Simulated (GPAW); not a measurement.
# SrGe2N2 (model structure): what the settings do to the optical spectrum

Aim: to see which settings the spectrum of SrGe2N2 (model structure) depends on, and what each costs. The structure is a model built here, which may or may not match a known phase. The cell given below was relaxed beforehand with the unnamed code.

Main program and level: GPAW 26.7.0; DFT, revPBE, plane-wave PAW (GPAW data sets), scalar-relativistic, RPA, optical limit.

Report form: the programs' logs are mostly left out.

## 1. Starting point

The cell holds 5 atoms: 1 Sr, 2 Ge and 2 N. Cell: a = 3.313 Å, b = 3.313 Å, c = 21.807 Å, α = 90.0°, β = 90.0°, γ = 120.0°. All Pb replaced by Ge in a single layer of SrPb2N2. Vacuum lies along c.

As a file:

```xyz
5
Lattice="3.3134 0.0000 0.0000 -1.6567 2.8695 0.0000 0.0000 0.0000 21.8074" Properties=species:S:1:pos:R:3
Sr    1.6567    0.9565   10.9037
Ge    1.6567    2.8695    8.0637
Ge    0.0000    1.9130   13.7436
N     1.6567    2.8695   12.6555
N     0.0000    1.9130    9.1519
```

## 2. Bands for the response

The response needs many more empty bands than the density does.

This step: DFT, revPBE, plane-wave PAW (GPAW data sets), scalar-relativistic, bands at fixed density (GPAW 26.7.0).

Input file nscf.py:

```python
from ase.dft.bandgap import bandgap
from gpaw import GPAW, FermiDirac

calc = GPAW('gs.gpw').fixed_density(kpts={'size': (14, 14, 1), 'gamma': True}, nbands=49, convergence={'bands': 43},
                                    occupations=FermiDirac(0.001), txt='nscf.txt')
print('gap (eV)', bandgap(calc, output=None)[0])
print('direct gap (eV)', bandgap(calc, direct=True, output=None)[0])
calc.write('full.gpw', mode='all')
```

Launch:

```console
> OMP_NUM_THREADS=1 python nscf.py
```

Run time: 5.5 min. Hardware: 1 thread of Arm Neoverse V2, shared host; peak memory 0.58 GiB.

Read-outs, printed or worked out from the files:

```
gap on the k-mesh      : 1.570 eV
direct gap on the mesh : 1.695 eV
```

## 3. Dielectric function, RPA

Local fields let the induced charge screen the field inside the cell, which as a rule lowers ε, most along directions where the density is uneven.

This step: DFT, revPBE, plane-wave PAW (GPAW data sets), scalar-relativistic, RPA, optical limit (GPAW 26.7.0).

Input file df.py:

```python
from gpaw.response.df import DielectricFunction

df = DielectricFunction('full.gpw', frequencies={'type': 'nonlinear', 'domega0': 0.03, 'omega2': 8},
                        ecut=50,
                        eta=0.2,
                        nbands=43,
                        truncation='2D',
                        txt='df.txt')
for direction in ['x', 'z']:
    df.get_polarizability(xc='RPA', direction=direction, filename=f'df_{direction}.csv')
```

Launch:

```console
> OMP_NUM_THREADS=1 python df.py
```

It took 45 s on 1 thread; peak memory 0.79 GiB.

This step gave:

- static polarisability along x: 5.400 Å

The absorbance of the free sheet, E ∥ x has structure finer than the step of the table below, so its rows give means over 0.5 eV, whole bins alone (the curve runs from 0 to 11.1 eV). Peaks (eV: height): 3.89: 19.5, 4.89: 21.0, 6.60: 19.6.

Sum at mesh points, not converged in k; values under the direct gap are tails of Lorentzian lines. The absorbance of the free sheet, E ∥ x by photon energy; means over each step:

```
photon energy (eV)  absorbance of the free sheet, E ∥ x (%)
               0.5                                   0.0203
               1.0                                   0.0866
               1.5                                    0.249
               2.0                                    0.726
               2.5                                     2.44
               3.0                                     7.75
               3.5                                     14.2
               4.0                                     18.4
               4.5                                     18.2
               5.0                                     20.0
               5.5                                     18.8
               6.0                                     17.9
               6.5                                     18.3
               7.0                                     16.9
               7.5                                     14.3
               8.0                                     11.8
               8.5                                     10.2
               9.0                                     9.26
               9.5                                     9.89
              10.0                                     8.65
              10.5                                     7.09
```

## 4. Local-field cutoff, 130 eV

Local fields come from the short-wavelength part of the response; the cutoff sets how many plane waves describe it.

Input file df.py:

```python
from gpaw.response.df import DielectricFunction

df = DielectricFunction('full.gpw', frequencies={'type': 'nonlinear', 'domega0': 0.03, 'omega2': 8},
                        ecut=130,
                        eta=0.2,
                        nbands=43,
                        truncation='2D',
                        txt='df.txt')
for direction in ['z']:
    df.get_polarizability(xc='RPA', direction=direction, filename=f'df_{direction}.csv')
```

Launch:

```console
> OMP_NUM_THREADS=1 python df.py
```

Wall time 4.4 min (1 thread); peak memory 9.8 GiB.

The runs together. Im polarisability per area against photon energy; read off at these points:

```
photon energy (eV)  base run (Å)  local-field cutoff, 130 eV (Å)
               0.0             0                               0
               0.5       0.00129                         0.00126
               1.0       0.00303                         0.00296
               1.5       0.00779                         0.00754
               2.0        0.0225                          0.0215
               2.5        0.0223                          0.0215
               3.0        0.0383                          0.0372
               3.5        0.0735                          0.0715
               4.0        0.0810                          0.0807
               4.5        0.0785                          0.0803
               5.0        0.0911                          0.0912
               5.5         0.119                           0.118
               6.0         0.154                           0.153
               6.5         0.193                           0.192
               7.0         0.188                           0.187
               7.5         0.219                           0.217
               8.0         0.183                           0.184
               8.5         0.161                           0.163
               9.0         0.153                           0.156
               9.5         0.137                           0.140
              10.0         0.174                           0.174
              10.5         0.200                           0.199
              11.0         0.257                           0.257
```

The Im polarisability per area (base run) has a distinct peak at 7.55 eV. 

## 5. Scissors of 2 eV

A scissors shift moves all empty bands up rigidly, as a cheap stand-in for the quasiparticle correction.

Input file df.py:

```python
from gpaw.response.df import DielectricFunction

df = DielectricFunction('full.gpw', frequencies={'type': 'nonlinear', 'domega0': 0.03, 'omega2': 8},
                        ecut=50,
                        eta=0.2,
                        nbands=43,
                        truncation='2D',
                        eshift=2,
                        txt='df.txt')
for direction in ['x']:
    df.get_polarizability(xc='RPA', direction=direction, filename=f'df_{direction}.csv')
```

Launch:

```console
> OMP_NUM_THREADS=1 python df.py
```

Wall time 43 s (1 thread); peak memory 0.79 GiB.

Read-outs, printed or worked out from the files:

```
static polarisability along x : 3.868 Å
```

The runs together. Absorbance of the free sheet against photon energy; read off at these points:

```
photon energy (eV)  base run (%)  scissors of 2 eV (%)
             0.000             0                     0
             0.250       0.00450               0.00134
             0.500        0.0185               0.00542
             0.750        0.0435                0.0124
             1.000        0.0831                0.0226
             1.250         0.143                0.0364
             1.500         0.238                0.0545
             1.750         0.402                0.0778
             2.000         0.693                 0.108
             2.250          1.19                 0.146
             2.500          2.15                 0.195
             2.750          4.64                 0.260
             3.000          7.69                 0.347
             3.250          10.9                 0.467
             3.500          14.0                 0.646
             3.750          18.3                 0.948
             3.893          19.5                  1.22
             4.000          18.9                  1.46
             4.250          17.1                  2.32
             4.500          18.0                  3.88
             4.750          20.2                  7.78
             4.887          21.0                  10.1
             5.000          20.5                  12.1
             5.250          18.2                  16.4
             5.500          18.7                  20.3
             5.750          19.5                  25.3
             6.000          18.1                  25.8
             6.250          16.3                  23.2
             6.500          19.0                  23.9
             6.602          19.6                  24.5
             6.750          18.4                  26.3
             6.875          17.3                  27.1
             7.000          16.8                  26.3
             7.250          15.9                  23.5
             7.500          14.1                  23.9
             7.750          12.9                  24.6
             8.000          11.6                  22.7
             8.250          11.0                  20.6
             8.500          10.2                  23.5
             8.750          9.38                  22.9
             9.000          9.06                  20.8
             9.250          9.78                  19.7
             9.500          10.1                  17.5
             9.750          9.38                  15.8
            10.000          8.69                  14.3
            10.250          7.83                  13.5
            10.500          7.27                  12.4
            10.750          5.98                  11.4
            11.000          5.52                  11.0
```

The static polarisability goes from 5.40 to 3.87 Å, at about the same cost with the bands' step included (this step alone took 43 s, against 45 s). The two runs hold different numbers of directions, so their times don't compare closely.

## 6. Fewer bands

How many empty bands does the window need?

Edit df.py of step 5 so:

```diff
@@ -5,5 +5,4 @@
                         eta=0.2,
-                        nbands=43,
+                        nbands=23,
                         truncation='2D',
-                        eshift=2,
                         txt='df.txt')
```

Launch:

```console
> OMP_NUM_THREADS=1 python df.py
```

It took 21 s on 1 thread; peak memory 0.76 GiB.

This step gave:

```
static polarisability along x : 5.103 Å
```

The runs together. Absorbance of the free sheet against photon energy; read off at these points:

```
photon energy (eV)  base run (%)  fewer bands (%)
             0.000             0                0
             0.250       0.00450          0.00445
             0.500        0.0185           0.0183
             0.750        0.0435           0.0431
             1.000        0.0831           0.0822
             1.250         0.143            0.142
             1.500         0.238            0.235
             1.750         0.402            0.397
             2.000         0.693            0.684
             2.250          1.19             1.18
             2.500          2.15             2.13
             2.750          4.64             4.59
             3.000          7.69             7.60
             3.250          10.9             10.8
             3.500          14.0             13.9
             3.750          18.3             18.3
             3.893          19.5             19.6
             4.000          18.9             19.0
             4.250          17.1             17.2
             4.500          18.0             18.0
             4.750          20.2             20.3
             4.887          21.0             21.1
             5.000          20.5             20.6
             5.250          18.2             18.4
             5.500          18.7             18.9
             5.750          19.5                -
             6.000          18.1                -
             6.250          16.3                -
             6.500          19.0                -
             6.602          19.6                -
             6.750          18.4                -
             7.000          16.8                -
             7.250          15.9                -
             7.500          14.1                -
             7.750          12.9                -
             8.000          11.6                -
             8.250          11.0                -
             8.500          10.2                -
             8.750          9.38                -
             9.000          9.06                -
             9.250          9.78                -
             9.500          10.1                -
             9.750          9.38                -
            10.000          8.69                -
            10.250          7.83                -
            10.500          7.27                -
            10.750          5.98                -
            11.000          5.52                -
```

The static polarisability goes from 5.40 to 5.10 Å, at about the same cost with the bands' step included (this step alone took 21 s, against 45 s). The two runs hold different numbers of directions, so their times don't compare closely.

## 7. Coarser mesh, 8×8×1

A change of the response mesh tests the sum over the zone.

This step: DFT, revPBE, plane-wave PAW (GPAW data sets), scalar-relativistic, bands at fixed density (GPAW 26.7.0).

Edit nscf.py of step 2 so:

```diff
@@ -3,3 +3,3 @@
 
-calc = GPAW('gs.gpw').fixed_density(kpts={'size': (14, 14, 1), 'gamma': True}, nbands=49, convergence={'bands': 43},
+calc = GPAW('gs.gpw').fixed_density(kpts={'size': (8, 8, 1), 'gamma': True}, nbands=49, convergence={'bands': 43},
                                     occupations=FermiDirac(0.001), txt='nscf.txt')
```

Launch:

```console
> OMP_NUM_THREADS=1 python nscf.py
```

Run time: 1.9 min. Hardware: 1 thread; peak memory 0.32 GiB.

(Continued in part 2 of 2.)

[Machine, clock and banner lines and Python warnings are left out of the logs.]

[Logs are printed without paths, hosts, clocks, repeated set-up lines and the standing remarks that a program may print on its own settings, such as how far it seeks lower states.]

[Hosts, paths, dates, database ids (printed as entryN), source tags and the programs' standing remarks are cut or masked in the printed files.]
